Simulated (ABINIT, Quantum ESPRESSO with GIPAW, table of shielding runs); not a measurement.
# TlBr in space group Pm-3m: GIPAW and the converse approach side by side, part 2 of 2

How well do two plane-wave methods agree on the shieldings of TlBr in space group Pm-3m?

ABINIT 10.8.3 and Quantum ESPRESSO with GIPAW.

So far: The structure; GIPAW: ground state; GIPAW: response.

## 4. Converse method: dipole on Tl1; PBE, zora 0, 18 Ha, 4×4×4 (shifted)

Level of this step: DFT, PBE, plane-wave PAW (JTH 2.0), scalar-relativistic datasets, non-relativistic dipole terms (zora 0), shielding from the orbital moment that a nuclear dipole induces (ABINIT).

A nuclear dipole of one atomic unit is put on one atom. The ground state with the dipole is followed by the k-derivatives of the wave functions, and the induced orbital moment, with its sign turned, is the shielding tensor applied to the dipole's direction; the site's symmetry gives the rest. The dipole breaks time reversal, so the whole zone is sampled. JTH 2.0 datasets hold the cores' Lamb term.

run.abi

```
ndtset 2
acell 3*1.0 Angstrom
rprim
  3.98000000 0.00000000 0.00000000
  0.00000000 3.98000000 0.00000000
  0.00000000 0.00000000 3.98000000
natom 2
ntypat 2
znucl 81 35
typat 1 2
xred
  0.00000000 0.00000000 0.00000000
  0.50000000 0.50000000 0.50000000
pseudos "Tl_PBE_JTH.xml, Br_PBE_JTH.xml"
ecut 18
pawecutdg 36
pawovlp -1
kptopt 3
ngkpt 4 4 4
nshiftk 1
shiftk 0.5 0.5 0.5
nband 10
occopt 1
nsym 1
symmorphi 0
istwfk *1
chkprim 0
chksymbreak 0
chksymtnons 0
optforces 0
optstress 0
pawcpxocc 2
usexcnhat 0
paral_atom 0
paral_kgb 0
prtden 0
prteig 0
prtebands 0
prtgsr 0
natnd 1
iatnd 1
atndlist 1 0 0
tolvrs1 1d-14
nstep1 50
rfddk2 1
rfdir2 1 1 1
iscf2 -3
getwfk2 -1
orbmag2 2
tolwfr2 1d-18
nstep2 30
prtwf2 0
```

Command:

```
abinit run.abi > log
```

Numbers of over 12 decimals in the logs are rounded to 6 here.

The program printed:

```text
DATASET    1 : space group P1 (#  1); Bravais aP (primitive triclinic)
[...]
Values of the parameters that define the memory need for DATASET  1.
     intxc =       0    ionmov =       0      iscf =      17    lmnmax =      18
     lnmax =       6     mgfft =      30  mpssoang =       3    mqgrid =    3001
     natom =       2  nloc_mem =       2    nspden =       1   nspinor =       1
    nsppol =       1      nsym =       1    n1xccc =       1    ntypat =       2
    occopt =       1   xclevel =       2
       mpw =        1569          nfft =       27000          nkpt =          64
 PAW method is used; the additional fine FFT grid is defined by:
   mgfftf=        45    nfftf =     91125
[...]
DATASET    2 : space group P1 (#  1); Bravais aP (primitive triclinic)
[...]
Values of the parameters that define the memory need for DATASET  2 (RF).
     intxc =       0      iscf =      -3    lmnmax =      18     lnmax =       6
     mgfft =      30  mpssoang =       3    mqgrid =    3001     natom =       2
  nloc_mem =       2    nspden =       1   nspinor =       1    nsppol =       1
      nsym =       1    n1xccc =       1    ntypat =       2    occopt =       1
   xclevel =       2
      nfft =       27000          nkpt =          64
[...]
acell      1.8897261259E+00  1.8897261259E+00  1.8897261259E+00 Bohr
              amu      2.04383300E+02  7.99040000E+01
         atndlist      1.0000000000E+00  0.0000000000E+00  0.0000000000E+00
[...]
ecut      1.80000000E+01 Hartree
           getwfk1          0
           getwfk2         -1
            iatnd        1    0
             iscf1         17
             iscf2         -3
              ixc     -101130
           jdtset        1    2
     [kpt list left out]
           kptopt           3
         kptrlatt        4    0    0      0    4    0      0    0    4
[...]
natnd           1
            natom           2
            nband          10
           ndtset           2
            ngfft          30      30      30
          ngfftdg          45      45      45
             nkpt          64
            nstep1         50
            nstep2         30
             nsym           1
           ntypat           2
        nucdipmom      1.0000000000E+00  0.0000000000E+00  0.0000000000E+00
[...]
occ      2.000000  2.000000  2.000000  2.000000  2.000000  2.000000
[...]
optforces           0
        optstress           0
           orbmag1          0
           orbmag2          2
        pawcpxocc           2
        pawecutdg      3.60000000E+01 Hartree
          pawovlp     -1.0000000000E+00
[...]
rfddk1          0
            rfddk2          1
            rprim      3.9800000000E+00  0.0000000000E+00  0.0000000000E+00
[...]
shiftk      5.00000000E-01  5.00000000E-01  5.00000000E-01
          spgroup           1
        symmorphi           0
           tolvrs1     1.00000000E-14
           tolvrs2     0.00000000E+00
           tolwfr1     0.00000000E+00
           tolwfr2     1.00000000E-18
            typat      1  2
        usexcnhat           0
           useylm           1
     [wtk list left out]
[...]
xred      0.0000000000E+00  0.0000000000E+00  0.0000000000E+00
[...]
znucl       81.00000   35.00000
[...]
dimensions: {natom: 2, nkpt: 64, mband: 10, nsppol: 1, nspinor: 1, nspden: 1, mpw: 1569, }
cutoff_energies: {ecut:  18.0, pawecutdg:  36.0, }
electrons: {nelect:   2.00000000E+01, charge:   0.00000000E+00, occopt:   1.00000000E+00, tsmear:   1.00000000E-02, }
[...]
Unit cell volume ucvol=  4.2544735E+02 bohr^3
[...]
Coarse grid specifications (used for wave-functions):
[...]
Fine grid specifications (used for densities):
[...]
1.05248390E+03                                ecore*ucvol(ha*bohr**3)
[...]
solver: {iscf: 17, nstep: 50, nline: 4, wfoptalg: 10, }
tolerances: {tolvrs: 1.00E-14, }
[...]
ETOT  1  -64.037208214436    -6.404E+01 1.115E+00 3.505E+00
 ETOT  2  -64.948028473360    -9.108E-01 8.986E-02 5.529E+00
 ETOT  3  -64.918058012854     2.997E-02 3.383E-02 2.192E+00
 ETOT  4  -64.908122096224     9.936E-03 2.991E-04 1.085E+00
 ETOT  5  -64.902541388263     5.581E-03 2.613E-04 5.075E-01
 ETOT  6  -64.897651024793     4.890E-03 1.034E-03 2.395E-02
 ETOT  7  -64.897884572107    -2.335E-04 2.436E-05 8.154E-03
 ETOT  8  -64.897832075989     5.250E-05 2.019E-05 2.605E-04
 ETOT  9  -64.897841345397    -9.269E-06 1.895E-06 5.813E-04
 ETOT 10  -64.897837558263     3.787E-06 1.095E-06 8.450E-06
 ETOT 11  -64.897837960529    -4.023E-07 5.019E-07 6.410E-06
 ETOT 12  -64.897837975649    -1.512E-08 1.647E-08 7.884E-07
 ETOT 13  -64.897837978036    -2.387E-09 2.107E-09 1.854E-07
 ETOT 14  -64.897837978525    -4.886E-10 6.067E-10 1.287E-08
 ETOT 15  -64.897837978602    -7.731E-11 6.724E-11 6.467E-09
 ETOT 16  -64.897837978667    -6.469E-11 5.574E-12 2.122E-10
 ETOT 17  -64.897837978675    -8.143E-12 5.857E-13 4.225E-11
[...]
f-sum rule ratio=    6.7927665014E-01
 Expectation of eigenvalue derivatives (hartree) for nkpt=  64  k points:
  (in case of degenerate eigenvalues, averaged derivative)
 [levels by k-point left out]

 Nine components of 2nd-order total energy (hartree) are
 1,2,3: 0th-order hamiltonian combined with 1st-order wavefunctions
     kin0=   2.41321628E+01 eigvalue=   1.63534447E+00  local=  -1.53638566E+01  nclr dpl0=  -1.32673261E-07
 4,5,6: 1st-order hamiltonian combined with 1st and 0th-order wfs
     kin1=  -1.89628031E+01  Hartree=   0.00000000E+00     xc=   0.00000000E+00  nclr dpl1=   0.00000000E+00
 7,8,9: eventually, occupation + non-local contributions
    edocc=   0.00000000E+00     enl0=   3.92255210E+00   enl1=  -9.82741178E+00
 10: eventually, PAW "on-site" Hxc contribution: epaw1=   0.00000000E+00
 1-10 gives the relaxation energy (to be shifted if some occ is /=2.0)
   erelax=  -1.44640122E+01
 11 Contribution from 1st-order change of wavefunctions overlap
 eovl1 =  -6.89047957E-02
  No Ewald or frozen-wf contrib.: the relaxation energy is the total one
 2DEtotal=   -0.1446401223E+02 Ha. Also 2DEtotal=   -0.393585823489E+03 eV
    (  non-var. 2DEtotal :   -1.4464012231E+01 Ha)
[...]
symkpt : not enough symmetry to change the number of k points.

 Initialisation of the first-order wave-functions :
  ireadwf=   0
[...]
solver: {iscf: -3, nstep: 30, nline: 4, wfoptalg: 10, }
tolerances: {tolwfr: 1.00E-18, }
[...]
At SCF step   20   max residual=  9.86E-19 < tolwfr=  1.00E-18 =>converged.
[...]
----iterations are completed or convergence reached----
[...]
f-sum rule ratio=    6.7927688837E-01
 Expectation of eigenvalue derivatives (hartree) for nkpt=  64  k points:
  (in case of degenerate eigenvalues, averaged derivative)
 [levels by k-point left out]

 Nine components of 2nd-order total energy (hartree) are
 1,2,3: 0th-order hamiltonian combined with 1st-order wavefunctions
     kin0=   2.41322170E+01 eigvalue=   1.63532020E+00  local=  -1.53638932E+01  nclr dpl0=  -8.57396044E-08
 4,5,6: 1st-order hamiltonian combined with 1st and 0th-order wfs
     kin1=  -1.89628097E+01  Hartree=   0.00000000E+00     xc=   0.00000000E+00  nclr dpl1=   1.28009885E-09
 7,8,9: eventually, occupation + non-local contributions
    edocc=   0.00000000E+00     enl0=   3.92256369E+00   enl1=  -9.82741578E+00
 10: eventually, PAW "on-site" Hxc contribution: epaw1=   0.00000000E+00
 1-10 gives the relaxation energy (to be shifted if some occ is /=2.0)
   erelax=  -1.44640179E+01
 11 Contribution from 1st-order change of wavefunctions overlap
 eovl1 =  -6.89051083E-02
  No Ewald or frozen-wf contrib.: the relaxation energy is the total one
 2DEtotal=   -0.1446401787E+02 Ha. Also 2DEtotal=   -0.393585976962E+03 eV
    (  non-var. 2DEtotal :   -1.4464017871E+01 Ha)
[...]
symkpt : not enough symmetry to change the number of k points.

 Initialisation of the first-order wave-functions :
  ireadwf=   0
[...]
solver: {iscf: -3, nstep: 30, nline: 4, wfoptalg: 10, }
tolerances: {tolwfr: 1.00E-18, }
[...]
ETOT 11  -14.464017878084     -7.356E-11 9.903E-12 0.000E+00
 ETOT 12  -14.464017878094     -9.939E-12 1.685E-12 0.000E+00
 ETOT 13  -14.464017878095     -1.336E-12 2.326E-13 0.000E+00
 ETOT 14  -14.464017878095     -2.309E-13 3.960E-14 0.000E+00
 ETOT 15  -14.464017878095      1.776E-15 5.505E-15 0.000E+00
 ETOT 16  -14.464017878095      7.105E-15 9.385E-16 0.000E+00
 ETOT 17  -14.464017878096     -2.842E-14 1.312E-16 0.000E+00
 ETOT 18  -14.464017878095      4.974E-14 2.241E-17 0.000E+00
 ETOT 19  -14.464017878095     -1.243E-14 3.147E-18 0.000E+00
 ETOT 20  -14.464017878095      7.105E-15 9.856E-19 0.000E+00

 At SCF step   20   max residual=  9.86E-19 < tolwfr=  1.00E-18 =>converged.
[...]
----iterations are completed or convergence reached----
[...]
f-sum rule ratio=    6.7927688812E-01
 Expectation of eigenvalue derivatives (hartree) for nkpt=  64  k points:
  (in case of degenerate eigenvalues, averaged derivative)
 [levels by k-point left out]

 Nine components of 2nd-order total energy (hartree) are
 1,2,3: 0th-order hamiltonian combined with 1st-order wavefunctions
     kin0=   2.41322171E+01 eigvalue=   1.63532020E+00  local=  -1.53638932E+01  nclr dpl0=  -8.57396074E-08
 4,5,6: 1st-order hamiltonian combined with 1st and 0th-order wfs
     kin1=  -1.89628097E+01  Hartree=   0.00000000E+00     xc=   0.00000000E+00  nclr dpl1=   1.28010855E-09
 7,8,9: eventually, occupation + non-local contributions
    edocc=   0.00000000E+00     enl0=   3.92256370E+00   enl1=  -9.82741581E+00
 10: eventually, PAW "on-site" Hxc contribution: epaw1=   0.00000000E+00
 1-10 gives the relaxation energy (to be shifted if some occ is /=2.0)
   erelax=  -1.44640179E+01
 11 Contribution from 1st-order change of wavefunctions overlap
 eovl1 =  -6.89051083E-02
  No Ewald or frozen-wf contrib.: the relaxation energy is the total one
 2DEtotal=   -0.1446401788E+02 Ha. Also 2DEtotal=   -0.393585977150E+03 eV
    (  non-var. 2DEtotal :   -1.4464017878E+01 Ha)
[...]
Orbital magnetic moment computed with DFPT derivative wavefunctions

 Orbital magnetic moment, Cartesian directions :
 -9.00850109E-03 -1.83066114E-09 -1.55397177E-09

 Chern vector, Cartesian directions :
  6.61353699E-06  1.00695821E-10  2.56606958E-11

 Orbital magnetic moment, term-by-term breakdown :
     rho(1) CC :  -5.18550589E-03 -1.36132766E-09  8.91209867E-10
    rho(1) VV1 :  -1.08227459E-04 -3.35804198E-11 -7.51272856E-12
    rho(1) VV2 :   1.95628300E-06  3.02847144E-13 -3.66431598E-12
     rho(0) NL :   2.52174569E-03 -7.97224423E-11  3.04634305E-10
   <L_R> terms :   4.77943572E-03 -3.56326560E-10 -2.73863218E-09
 <A0.An> terms :  -1.43717936E-04 -6.91154811E-15 -6.72420074E-15
    Lamb terms :  -1.08741875E-02  0.00000000E+00  0.00000000E+00
 Chern vector, term-by-term breakdown :
  Ch CC :   7.38435257E-06  1.00523239E-10  2.55402574E-11
 Ch vv1 :  -7.70815578E-07  1.72582486E-13  1.20438315E-13
 Ch vv2 :  -1.68744845E-21  3.65844250E-21  1.93907222E-20
[...]
---- first-order wavefunction calculations are completed ----

 respfn : d/dk was computed, but no 2DTE, so no DDB output.

== END DATASET(S) ==

[key lines of the parts left out:]
Total energy DC (eV): -6.21849786292208E+05
```

Along the dipole the shielding is 9008.5 ppm. The Chern vector, which should vanish, has length 6.6e-06. In mesh series on salts like this, lengths over 2.5e-7 went with errors from several ppm on light ions to many hundreds on heavy ones, so the run counts as not converged.

## 5. Converse method: dipole on Tl1; PBE, zora 3, 18 Ha, 4×4×4 (shifted)

Against a zora 0 run on the same mesh, two-component wave functions with spin-orbit coupling and the ZORA dipole terms are switched on, to see what they add.

run.abi, as its differences from that of step 4:

```diff
@@ -21,4 +21,6 @@
 shiftk 0.5 0.5 0.5
-nband 10
+nband 20
 occopt 1
+zora 3
+nspinor 2
 nsym 1
```

Command:

```
abinit run.abi > log
```

The program printed:

```text
[... set-up and SCF cycles left out ...]

 Orbital magnetic moment computed with DFPT derivative wavefunctions

 Orbital magnetic moment, Cartesian directions :
 -9.71744683E-03 -4.80717058E-10  4.08433950E-09

 Chern vector, Cartesian directions :
 -1.77339804E-05  1.41078812E-12  8.52969978E-12

 Orbital magnetic moment, term-by-term breakdown :
     rho(1) CC :  -2.40669293E-03 -4.59855640E-10  7.41643996E-10
    rho(1) VV1 :  -1.82163899E-04 -1.40990766E-11 -4.01824587E-11
    rho(1) VV2 :   7.00417166E-06 -3.46618645E-12  9.43362372E-13
     rho(0) NL :  -6.98661892E-04 -1.92188591E-10  3.73711924E-10
   <L_R> terms :   4.58089200E-03  1.88884821E-10  3.00820669E-09
 <A0.An> terms :  -1.43636781E-04  7.61460654E-15  1.59843511E-14
    Lamb terms :  -1.08741875E-02  0.00000000E+00  0.00000000E+00
 Chern vector, term-by-term breakdown :
  Ch CC :  -1.72763073E-05  1.27385886E-12  8.17536347E-12
 Ch vv1 :  -4.57673077E-07  1.36929298E-13  3.54336266E-13
 Ch vv2 :   1.08526096E-21 -4.25473216E-20  4.09636572E-20
[...]
---- first-order wavefunction calculations are completed ----

 respfn : d/dk was computed, but no 2DTE, so no DDB output.

== END DATASET(S) ==
```

Along the dipole the shielding is 9717.4 ppm. The Chern vector, which should vanish, has length 1.8e-05. In mesh series on salts like this, lengths over 2.5e-7 went with errors from several ppm on light ions to many hundreds on heavy ones, so the run counts as not converged.

## 6. Converse method: dipole on Tl1; PBE, zora 0, 18 Ha, 3×3×3 (shifted)

Against the first converse run the mesh is changed, to see how fast the orbital moment converges.

run.abi, as its differences from that of step 5:

```diff
@@ -18,9 +18,7 @@
 kptopt 3
-ngkpt 4 4 4
+ngkpt 3 3 3
 nshiftk 1
 shiftk 0.5 0.5 0.5
-nband 20
+nband 10
 occopt 1
-zora 3
-nspinor 2
 nsym 1
```

Command:

```
abinit run.abi > log
```

The program printed:

```text
[... set-up and SCF cycles left out ...]

 Orbital magnetic moment computed with DFPT derivative wavefunctions

 Orbital magnetic moment, Cartesian directions :
 -9.31081736E-03  4.64438566E-10  3.75329481E-09

 Chern vector, Cartesian directions :
 -1.15620438E-05  7.86864291E-13  1.47277631E-12

 Orbital magnetic moment, term-by-term breakdown :
     rho(1) CC :  -5.49414221E-03  1.53926811E-09  4.74752252E-09
    rho(1) VV1 :  -1.10622316E-04 -7.36148529E-11 -1.00642265E-10
    rho(1) VV2 :   1.79145980E-06 -1.00954147E-11  4.90205951E-12
     rho(0) NL :   2.52923323E-03 -5.00535038E-10 -3.69223023E-10
   <L_R> terms :   4.78082679E-03 -4.90580218E-10 -5.29277581E-10
 <A0.An> terms :  -1.43716807E-04 -4.01629633E-15  1.31050477E-14
    Lamb terms :  -1.08741875E-02  0.00000000E+00  0.00000000E+00
 Chern vector, term-by-term breakdown :
  Ch CC :  -1.08654203E-05  3.81347899E-13  7.74517477E-13
 Ch vv1 :  -6.96623498E-07  4.05516389E-13  6.98258825E-13
 Ch vv2 :  -5.94246552E-21  2.69526440E-21  6.62161207E-21
[...]
---- first-order wavefunction calculations are completed ----

 respfn : d/dk was computed, but no 2DTE, so no DDB output.

== END DATASET(S) ==
```

Along the dipole the shielding is 9310.8 ppm. The Chern vector, which should vanish, has length 1.2e-05. In mesh series on salts like this, lengths over 2.5e-7 went with errors from several ppm on light ions to many hundreds on heavy ones, so the run counts as not converged.

## 7. Cost against result

The runs with the dipole on the other atom differ from those above in iatnd alone.

| level | dipole on | shielding along it (ppm) | Chern vector |
| --- | --- | --- | --- |
| PBE, zora 0, 18 Ha, 4×4×4 (shifted) | Tl1 | 9008.5 | 6.6e-06 |
| PBE, zora 0, 18 Ha, 4×4×4 (shifted) | Br2 | 2486.9 | 2.8e-05 |
| PBE, zora 3, 18 Ha, 4×4×4 (shifted) | Tl1 | 9717.4 | 1.8e-05 |
| PBE, zora 3, 18 Ha, 4×4×4 (shifted) | Br2 | 2437.4 | 2.5e-05 |
| PBE, zora 0, 18 Ha, 3×3×3 (shifted) | Tl1 | 9310.8 | 1.2e-05 |
| PBE, zora 0, 18 Ha, 3×3×3 (shifted) | Br2 | 3931.9 | 7.3e-05 |

Isotropic shieldings in ppm, all without the macroscopic shape term. Core time is summed over the runs of a row, on shared hosts.

| method | functional | relativity | cutoff | mesh | core time | σ Tl1 | σ Br2 |
| --- | --- | --- | --- | --- | --- | --- | --- |
| GIPAW (in doubt) | PBE | scalar | 65 Ry | 4×4×4 | 4.2 min | 9007.9 | 320.9 |
| converse (too coarse for a site) | PBE | zora 0 | 18 Ha | 4×4×4, shifted | – | 9008.5 | 2486.8 |
| converse (too coarse for a site) | PBE | zora 3 | 18 Ha | 4×4×4, shifted | – | 9717.5 | 2437.4 |
| converse (too coarse for a site) | PBE | zora 0 | 18 Ha | 3×3×3, shifted | – | 9310.8 | 3931.9 |

## 8. Outcome

```yaml
sigma_iso_of_205tl_tl1_gipaw_in_doubt: 9007.9 ppm
sigma_iso_of_205tl_tl1_converse_zora_0_not_converged: 9008.5 ppm
sigma_iso_of_81br_br2_gipaw_in_doubt: 320.9 ppm
sigma_iso_of_81br_br2_converse_zora_0_not_converged: 2486.8 ppm
```

**Reading.** On the finest mesh the Chern vector is over 2.5e-7 for the dipole on Br2 and Tl1, so the converse value there is not converged with mesh or cutoff. The converse values lie +0.6 ppm (Tl1) and +2165.9 ppm (Br2) from GIPAW's, which are in doubt themselves. The two sets of PAW files freeze different cores on Br2 (2721 against 3103 ppm), so valence and core share the total differently. GIPAW's own mesh and cutoff were not varied. From mesh 3×3×3, shifted to 4×4×4, shifted the converse values move by -302.3 ppm (Tl1) and -1445.0 ppm (Br2). Going from zora 0 to zora 3 on the same mesh moves Tl1 by +709.0 ppm and Br2 by -49.4 ppm. These runs aren't converged for every site and their mesh errors needn't cancel: the change is no larger than three times the last mesh step on Tl1 and Br2, so there it can't be told from mesh error. That step holds the scalar ZORA dipole terms as well as spin-orbit coupling, for the valence alone: the frozen cores keep their Lamb term, so their own relativistic and spin response, hundreds to thousands of ppm on an atom as heavy as Tl, is missing. The spin response has no exchange-correlation kernel (nspden 1). The GIPAW run fails our soundness test (its mesh may be too coarse for these ions, by the f-sum rule or their weight), so its values are no yardstick here and agreement or difference proves little. GIPAW's log warns of levels that differ between two diagonalisations, on empty bands alone, which the response doesn't use. pw.x replaced augmentation functions and says that this moves results, a possible part of the difference between the programs. This build of gipaw.x prints that it isn't audited and that its numbers are no references by themselves. Atoms are fixed at the given structure, with no thermal motion. The shape term of a sphere, left out, would add about 31 ppm to every shielding, by GIPAW's valence susceptibility.

[Banner, clock, file and dataset-listing lines were taken out of the logs.]

[Logs are printed without paths, hosts, clocks, repeated set-up lines and the standing remarks that a program may print on its own settings, such as how far it seeks lower states.]

[Hosts, paths, dates, database ids (printed as entryN), source tags and the programs' standing remarks are cut or masked in the printed files.]

[This study's Quantum ESPRESSO runs used a patched development version (8.0dev).]
